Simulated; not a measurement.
# G0W0 on several functionals: CaTiO3 (I4/mcm), part 2 of 2

How much of the starting functional survives in the G0W0 gap of CaTiO3 (I4/mcm)?

G0W0 on several functionals, plane waves, PAW. Known limits of the many-body steps: not at the basis limit.

So far. Step 2 (G0W0 on LDA): The gap on the mesh goes from 1.86 eV to 3.60 eV, a correction of +1.74 eV. Between the two edge states, bare exchange in place of the xc potential would open the gap by 12.63 eV, and correlation takes back 10.89 eV.

In doubt: masses and optical values from hybrid runs of this build are listed as unsure (steps 3, 4), which bears on the screening that GW takes from such a start.

## Step 3: G0W0 on HSE06

The same correction from a different start measures what one shot leaves open.

This step: G0W0 on HSE06, plane waves, PAW.

Contents of input.yaml:

```yaml
crystal:
  lattice:
    - [-2.7492, 2.7492, 3.8914]
    - [2.7492, -2.7492, 3.8914]
    - [2.7492, 2.7492, -3.8914]
  atoms:
    - { symbol: Ca, position: [0.75, 0.25, 0.5] }
    - { symbol: Ca, position: [0.25, 0.75, 0.5] }
    - { symbol: Ti, position: [0.0, 0.0, 0.0] }
    - { symbol: Ti, position: [0.5, 0.5, 0.0] }
    - { symbol: O, position: [0.25, 0.25, 0.0] }
    - { symbol: O, position: [0.75, 0.75, 0.0] }
    - { symbol: O, position: [0.7284, 0.2284, 0.9568] }
    - { symbol: O, position: [0.2284, 0.2716, 0.5] }
    - { symbol: O, position: [0.2716, 0.7716, 0.0432] }
    - { symbol: O, position: [0.7716, 0.7284, 0.5] }
kpoints:
  mp_grid: { grid: [4, 4, 4] }
hamiltonian:
  xc: hse06
scf:
  occupations: { method: fixed }
gw:
  n_empty_bands: 755
  ecut_chi: 200.0
  qp_bands: [v3, c3]
  qp_kpoints: band_edges
  screening: { model: contour_deformation }
```

Run with:

```sh
> dft run input.yaml --threads 3 --pin off --max-ram 64512MiB --backend cuda --events-out ev --progress --plain --runs-dir out --devices 1 --max-vram 24GiB  # rebuilt from the run's record
```

Numbers of over 12 decimals in the logs are rounded to 6 here.

The program printed:

```text
GPUs: using 1 of 1 available (devices: 1).
[...]
davidson cushion auto → on  (no smearing: the cushion is to keep the highest requested band from converging to the state above it; pin scf.eigensolver.cushion to override)
[...]
GPU FFT provider: cuFFT
GPU libraries: cuBLAS 13.8.2, cuFFT 12.4.0, cuSOLVER 12.3.4
Crystal: 10 atoms, lattice volume = 117.646 Å³
Basis set: ecut = 420 eV, 2277 PW (Γ)
Bands: 50, of which v1, the nominal top of the filled ones, is band 40 counted from 1 (39 counted from 0)
Symmetry: 16 space group operations
[...]
k-points: 13 of 64
[...]
GPU buffer pool allocated for 64000 grid points (all kernels)
[...]
SCF iter   1: F=—  HF=-12053.772237 eV  |F-HF|=—  |Δ(HF+E_count)|=         —  Δρ=1.88e-3  dr2=2.23e-3  ethr=1.77e-3  ⟨swp⟩=12.1  Hψ=3166  notcnv=0
[...]
SCF iter   3: F=-12053.774693 eV  HF=-12053.774573 eV  |F-HF|=1.20e-4  |Δ(HF+E_count)|=   4.95e-4  Δρ=5.86e-4  dr2=1.50e-4  ethr=1.80e-7  ⟨swp⟩=3.1  Hψ=3241  notcnv=0
SCF 1 stopped early in 3 iterations: F = -12053.774693 eV  dr2 = 1.50e-4
[...]
GPU FFT provider: cuFFT
GPU libraries: cuBLAS 13.8.2, cuFFT 12.4.0, cuSOLVER 12.3.4
[...]
GPU buffer pool allocated for 64000 grid points (all kernels)
[...]
Frozen-core exchange: fock
[...]
Internal energy: -12053.541293 eV  (E = F + TS)
E sigma→0 (E₀):  -12053.541293 eV
Fermi energy:    7.998743 eV
[...]
--- Band table (eV; the first three rows and the last of 13) ---
  k-point 0: bands = [... 36 lower, 7.5441, 7.8666, 7.9987, 7.9987, 11.4122, 11.4122, 11.4258, 13.6324, ... 1 higher]
  k-point 1: bands = [... 36 lower, 7.2891, 7.3155, 7.3272, 7.9791, 11.4902, 12.4896, 12.5136, 13.6061, ... 1 higher]
  k-point 2: bands = [... 36 lower, 6.1809, 7.2169, 7.2361, 7.9436, 11.5762, 13.3823, 13.4235, 13.4383, ... 1 higher]
  k-point 12: bands = [... 36 lower, 6.0626, 7.2703, 7.2703, 7.8718, 11.6055, 13.3744, 13.3744, 13.5957, ... 1 higher]
  guard bands above this table: 5 of the run's 50 bands. The solve was not asked for them (output.publish_guard_bands: true or output.eigenvalues: true publishes all)
[...]
0    38      7.8666   -25.7988     3.9845   -21.8407  0.7588     7.8930     7.8930  root
     0    39      7.9987   -26.0023     3.9702   -22.0664  0.7593     8.0330     8.0330  root
     0    40      7.9987   -26.0023     3.9702   -22.0664  0.7593     8.0330     8.0330  root
     0    41     11.4122   -12.0838    -6.1271   -18.7559  0.7771    11.9607    11.9572  root
     0    42     11.4122   -12.0838    -6.1271   -18.7559  0.7771    11.9607    11.9572  root
     0    43     11.4258   -12.0473    -6.1681   -18.7612  0.7768    11.9752    11.9716  root
     1    38      7.3155   -26.1416     3.8631   -22.2865  0.7649     7.3235     7.3235  root
     1    39      7.3272   -26.1008     3.8471   -22.2609  0.7650     7.3344     7.3344  root
[...]
12    40      7.8718   -25.8725     4.0066   -21.8940  0.7584     7.8998     7.8998  root
    12    41     11.6055   -12.3960    -6.3824   -19.3157  0.7706    12.1464    12.1428  root
    12    42     13.3744   -14.2058    -6.6615   -21.4073  0.7395    13.9192    13.9144  root
    12    43     13.3744   -14.2058    -6.6615   -21.4073  0.7395    13.9192    13.9144  root
[key lines of the parts left out:]
Free energy (F): -12053.541293 eV
```

Elapsed: 99 s, on 1 × NVIDIA H100 80GB HBM3 (shared by 3 runs) with 3 threads of AMD EPYC 7R13 (Zen 3), shared host; peak memory 3.2 GiB.

Numbers from this step:

```
bands summed                                 : 795
RPA ε∞ on this mesh (eigenvalues)            : 4.353, 4.353, 4.374
plane waves in the screening matrix          : 749
q-points in the mesh                         : 64
G0W0 gap on the mesh                         : 3.924 eV
k of the valence top                         : 0, 0, 0
k of the conduction bottom                   : 0, 0, 0
starting gap on the mesh                     : 3.413 eV
Z at the valence top                         : 0.7593
Z at the conduction bottom                   : 0.7771
least direct G0W0 gap on the computed points : 3.924 eV
```

Against the run with 4×4×4 mesh, 755 empty bands, screening to 200 eV on LDA, the gap moves by +0.32 eV, while the start moved by +1.55 eV.

## Step 4: G0W0 on PBE0

This step: G0W0 on PBE0, plane waves, PAW.

input.yaml: that of step 3 with these lines changed.

```diff
@@ -19,3 +19,3 @@
 hamiltonian:
-  xc: hse06
+  xc: pbe0
 scf:
```

The program printed:

```text
GPUs: using 1 of 1 available (devices: 1).
[...]
GPU FFT provider: cuFFT
GPU libraries: cuBLAS 13.8.2, cuFFT 12.4.0, cuSOLVER 12.3.4
Crystal: 10 atoms, lattice volume = 117.646 Å³
Basis set: ecut = 420 eV, 2277 PW (Γ)
Bands: 50, of which v1, the nominal top of the filled ones, is band 40 counted from 1 (39 counted from 0)
Symmetry: 16 space group operations
[...]
k-points: 13 of 64
[...]
1    38      6.9333   -26.1531     3.7264   -22.6783  0.7785     7.1843     7.1849  root
     1    39      6.9453   -26.1125     3.7109   -22.6526  0.7786     7.1956     7.1962  root
[...]
12    40      7.4720   -25.8783     3.8598   -22.3049  0.7725     7.7574     7.7583  root
    12    41     11.9586   -12.3811    -6.2270   -18.9279  0.7839    12.2795    12.2784  root
    12    42     13.7565   -14.1937    -6.4805   -20.9978  0.7558    14.0815    14.0801  root
    12    43     13.7565   -14.1937    -6.4805   -20.9978  0.7558    14.0815    14.0801  root
[key lines of the parts left out:]
Free energy (F): -12055.047712 eV
Fermi energy:    7.604088 eV
```

Run time: 1.7 min. Hardware: 1 × NVIDIA H100 80GB HBM3 (shared by 3 runs) with 3 threads; peak memory 3.2 GiB; 2.5 min of CPU time.

This step gave:

* bands summed: 795
* RPA ε∞ on this mesh (eigenvalues): 4.046, 4.046, 4.065
* plane waves in the screening matrix: 749
* G0W0 gap on the mesh: 4.193 eV
* k of the valence top: 0, 0, 0
* k of the conduction bottom: 0, 0, 0
* starting gap on the mesh: 4.159 eV
* least direct G0W0 gap on the computed points: 4.193 eV

Against the run with 4×4×4 mesh, 755 empty bands, screening to 200 eV on HSE06, the gap moves by +0.27 eV, while the start moved by +0.75 eV.

## Step 5: Side by side

All on the 4×4×4 mesh with 755 empty bands and screening to 200 eV. Times are wall times on 1 × NVIDIA H100 80GB HBM3 (shared by 3 runs) with 3 threads of AMD EPYC 7R13 (Zen 3), shared host, good to a factor of about two.

```tsv
start	starting gap (eV)	shift (eV)	G0W0 gap (eV)	RPA ε∞ (harmonic mean)	Z (valence, conduction)	time
LDA	1.86	+1.74	3.60	6.40	0.71, 0.74	28 s
HSE06	3.41	+0.51	3.92	4.36	0.76, 0.78	99 s
PBE0	4.16	+0.03	4.19	4.05	0.77, 0.79	1.7 min
```

How the two edges are built up, in eV (the quasiparticle level is the starting level plus Σx plus Σc less Vxc):

```tsv
run	edge	start	Σx	Σc	Vxc	Z	QP
LDA	valence top	8.58	-25.72	4.26	-21.07	0.71	8.19
LDA	conduction bottom	10.44	-12.76	-6.63	-20.74	0.74	11.79
HSE06	valence top	8.00	-26.00	3.97	-22.07	0.76	8.03
HSE06	conduction bottom	11.41	-12.08	-6.13	-18.76	0.78	11.96
PBE0	valence top	7.60	-26.01	3.83	-22.47	0.77	7.89
PBE0	conduction bottom	11.76	-12.06	-5.98	-18.37	0.79	12.09
```

For a hybrid start, Vxc holds its share of exact exchange.

## Step 6: What came out

* G0W0@LDA: 3.60 eV (start 1.86 eV)
* G0W0@HSE06: 3.92 eV (start 3.41 eV)
* G0W0@PBE0: 4.19 eV (start 4.16 eV)
* known limits: not at the basis limit

**Reading.** The starting gaps span 2.30 eV and the G0W0 gaps 0.59 eV. Between LDA and PBE0, 0.59 eV of the 2.30 eV survives, 26 %. PBE0 screens less than LDA (ε∞ 4.05 against 6.40). Of the 0.59 eV by which its G0W0 gap is higher, the correlation part gives +1.08 eV, and exchange with the one-particle terms, which follow the orbitals, −0.49 eV. The smallest correction, +0.03 eV, is on PBE0, the start nearest to reproducing itself. Bands and cutoff are finite, so the gap is not at the basis limit. The miss can reach some tenths of an eV and take either sign; the mesh is an error of its own.

[Paths, hosts, dates, memory and timing lines, banners, echoed tables and standing remarks are left out of the program output.]

[Logs are printed without paths, hosts, clocks, repeated set-up lines and the standing remarks that a program may print on its own settings, such as how far it seeks lower states.]

[Runs of the session that timed out or met a known fault of the program may be left out.]

[Cells called generated may have been cut or substituted from an entry of the Crystallography Open Database or the Materials Project.]

[Hosts, paths, dates, database ids (printed as entryN), source tags and the programs' standing remarks are cut or masked in the printed files.]
